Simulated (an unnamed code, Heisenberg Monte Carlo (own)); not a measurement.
## From J_ij to an ordering temperature, by hand: Nickel

The couplings of Nickel come from one DFT run. What ordering temperature do they give in mean field, and can the program's values be reproduced by hand?

Calculated with the unnamed code; PBEsol; plane-wave spin-polarised DFT, collinear, PAW, exchange couplings from one run's states; PAW set soft_1.

In doubt: couplings from runs with rigid moments are approximate, which bears on exchange couplings and what follows from them.

### Step 1. The starting structure

The structure is cubic, space group Fm-3m (No. 225). The conventional cell has a = 3.524 Å, b = 3.524 Å, c = 3.524 Å, α = 90.00°, β = 90.00°, γ = 90.00°. Nearest to Ni lie 12 Ni at 2.49 Å.

### Step 2. What the run gave

input.yaml reads:

```yaml
crystal:
  lattice:
    - [0.0, 1.761935, 1.761935]
    - [1.761935, 0.0, 1.761935]
    - [1.761935, 1.761935, 0.0]
  atoms:
    - { symbol: Ni, position: [0.0, 0.0, 0.0], spin: 0.7 }
magnetization:
  spin_polarized: true
kpoints:
  mp_grid: { grid: [20, 20, 20] }
  band_path:
    path:
      - [0.0, 0.0, 0.0]
      - [0.5, 0.0, 0.5]
      - [0.625, 0.25, 0.625]
      - [0.375, 0.375, 0.75]
      - [0.0, 0.0, 0.0]
      - [0.5, 0.5, 0.5]
      - [0.5, 0.25, 0.75]
    npoints: 11
hamiltonian:
  xc: pbesol
  pseudopotentials: { kind: paw, paw: { folder: soft_1 }, xc_functional: pbe }
scf:
  occupations: { method: fermi_dirac, width: 0.1 }
  lower_state_search: "off"
output:
  write_bands: true
  eigenstates:
    nscf_kmesh: { grid: [20, 20, 20] }
    top_band: c18
    exchange_couplings: { magnetic: [{ species: Ni }] }
checkpoint:
  read: ground.run
```

Run with:

```console
> dft run input.yaml --threads 4 --pin off --max-ram 8192MiB --backend cpu --events-out ev --progress --plain --runs-dir out
```

Numbers of over 12 decimals in the logs are rounded to 6 here.

What it wrote:

```text
[...]
k-point 0 ↑: bands = [... 5 lower, 15.2113, 15.2113, 15.2113, 16.3732, 16.3732, 41.0535, 44.9205, 44.9205, ... 1 higher]
  k-point 1 ↑: bands = [... 5 lower, 15.1856, 15.2336, 15.2336, 16.3636, 16.3636, 40.7524, 43.5312, 44.6427, ... 1 higher]
  k-point 2 ↑: bands = [... 5 lower, 15.1145, 15.2938, 15.2938, 16.3414, 16.3414, 39.2965, 42.3280, 44.0944, ... 1 higher]
  k-point 255 ↓: bands = [... 5 lower, 15.1407, 15.1407, 16.9098, 18.0214, 25.4230, 25.4230, 27.6774, 28.6774, ... 1 higher]
[key lines of the parts left out:]
SCF converged after 2 iterations
Magnetization: 0.6293 μB (9.3147 up, 8.6853 down)
Free energy (F): -5804.988524 eV
Fermi energy:    17.633517 eV
```

Wall time 2.2 min (4 threads of AMD EPYC 9R14 (Zen 4), shared host); peak memory 1.3 GiB; 8.8 min of CPU time.

This run about the ferromagnetic state, at constrained moments, gave the couplings below. The convention is E = −Σ J_ij e_i·e_j over ordered pairs of unit vectors, so every pair counts twice and J > 0 favours parallel moments. The Ni atoms that carry the moments see the same couplings, so one of them stands for all; s is +1 for neighbours whose moment is parallel in this state and −1 for opposed ones.

```
distance (Å)  neighbours z   s  J (meV)
        2.49            12  +1     5.67
        3.52             6  +1    -1.06
        4.32            24  +1    0.495
        4.98            12  +1  -0.0593
        5.57            24  +1  -0.0162
        6.10             8  +1   -0.261
        6.59            48  +1    0.169
        7.05             6  +1  -0.0241
        7.48            24  +1  -0.0179
        7.48            12  +1    -0.39
```

Shells beyond 7.48 Å are left out: from this cut on the running sum stays, over the next shells, within 2.5 % of the sum out to 10.0 Å, so closeness to the program's value is partly built in; the exercise shows the formula.

### Step 3. The molecular field

In mean field each spin sees h = 2 J₀ m along its own direction, with J₀ = Σ z s J (the 2 comes from counting each pair twice). For classical unit spins m = coth x − 1/x with x = h/k_BT, which is x/3 for small x, so order sets in at k_BT = 2 J₀/3.

| distance (Å) | z × s × J | term (meV) | running J₀ (meV) | 2 J₀/3k_B (K) |
| --- | --- | --- | --- | --- |
| 2.49 | 12 × (+1) × (5.67) | 68.0 | 68.0 | 526 |
| 3.52 | 6 × (+1) × (-1.06) | -6.36 | 61.7 | 477 |
| 4.32 | 24 × (+1) × (0.495) | 11.9 | 73.6 | 569 |
| 4.98 | 12 × (+1) × (-0.0593) | -0.712 | 72.8 | 564 |
| 5.57 | 24 × (+1) × (-0.0162) | -0.389 | 72.5 | 561 |
| 6.10 | 8 × (+1) × (-0.261) | -2.09 | 70.4 | 544 |
| 6.59 | 48 × (+1) × (0.169) | 8.11 | 78.5 | 607 |
| 7.05 | 6 × (+1) × (-0.0241) | -0.145 | 78.3 | 606 |
| 7.48 | 24 × (+1) × (-0.0179) | -0.430 | 77.9 | 603 |
| 7.48 | 12 × (+1) × (-0.39) | -4.68 | 73.2 | 567 |

With k_B = 0.08617 meV/K: T = 2 × 73.23 / (3 × 0.08617) = 567 K. The program, summing all shells, gives 584 K.

### Step 4. A magnon energy

A small precession e_i ∝ exp(iq·R_i) about the ferromagnet obeys ħω(q) = (2g/μ)[J(0) − J(q)], without damping, with g = 2, μ = 0.6298 the moment in Bohr magnetons that a rotation carries, and J(q) = Σ J cos(q·R). At the point X, q = (0.500, 0.000, 0.500) in fractions of the reciprocal vectors:

| distance (Å) | z | Σ cos(q·R) | (z − Σ cos) × J (meV) |
| --- | --- | --- | --- |
| 2.49 | 12 | -4.00 | 90.7 |
| 3.52 | 6 | 6.00 | 0 |
| 4.32 | 24 | -8.00 | 15.8 |
| 4.98 | 12 | 12.00 | 0 |
| 5.57 | 24 | -8.00 | -0.518 |
| 6.10 | 8 | 8.00 | 0 |
| 6.59 | 48 | -16.00 | 10.8 |
| 7.05 | 6 | 6.00 | 0 |
| 7.48 | 24 | -8.00 | -0.573 |
| 7.48 | 12 | -4.00 | -6.24 |

The sum is 110 meV, so ħω = 4 × 110.0 / 0.6298 = 699 meV. The program's branch has 691 meV there.

### Step 5. Spin-wave stiffness

For small q, 1 − cos(q·R) ≈ (q·R)²/2, and the mean over directions gives q²R²/6. So ħω = D q² with D = (4/μ) Σ z J R²/6 = 547 meV Å² from the listed shells; the program's fit gives 726 meV Å². The weight R² lets far shells count more here than in J₀, so the short table is less accurate for D.

### Step 6. What came out

```yaml
j0_from_the_table: 73.2 meV
mean_field_temperature_by_hand: 567 K
mean_field_temperature_of_the_program: 584 K
magnon_at_x_by_hand_and_by_the_program: 699 and 691 meV
spin_wave_stiffness_by_hand_and_by_the_program: 547 and 726 meV Å²
```

What this shows: The table gives J₀ = 73.2 meV and a mean-field temperature of 567 K, 3.0 % from the program's value. Summed by distance, the neighbours at 2.49 Å support the order most, with 68.0 meV. The negative terms, 7 of 10, work against the order and lower J₀ by 14.8 meV together. Fluctuations lower the estimate: 473 K by Tyablikov, 448 K by Monte Carlo (own code), smoothed heat-capacity peak and 499 K by its susceptibility peak, against 584 K in mean field.

What this leaves open: In sibling runs with other settings (the kind of rotation and strain; 1 of 7 at rigid moments) the mean-field temperature, where this order stays the lowest by its couplings, runs from 408 to 631 K. This exercise is set only for crystals whose listed pairs give the program's mean-field value within 4 %, so that agreement is no test of the method. Temperatures are for classical spins of fixed length. Moments collapsed or turned in other starts, so a Heisenberg model is a rough guide here. The cell is a database entry; whether it is the phase that this substance takes at low temperature was not checked, so the results belong to this structure alone. The program's own search for lower states was off in the run that this rests on.

[Logs and program files are shortened in this print: banners, set-up blocks, solver, clock and traceback lines can be left out without a mark of their own.]

[Logs are printed without paths, hosts, clocks, repeated set-up lines and the standing remarks that a program may print on its own settings, such as how far it seeks lower states.]

[Hosts, paths, dates, database ids (printed as entryN), source tags and the programs' standing remarks are cut or masked in the printed files.]

[Where a cell is said to come from a database of computed structures, the database is the Materials Project.]
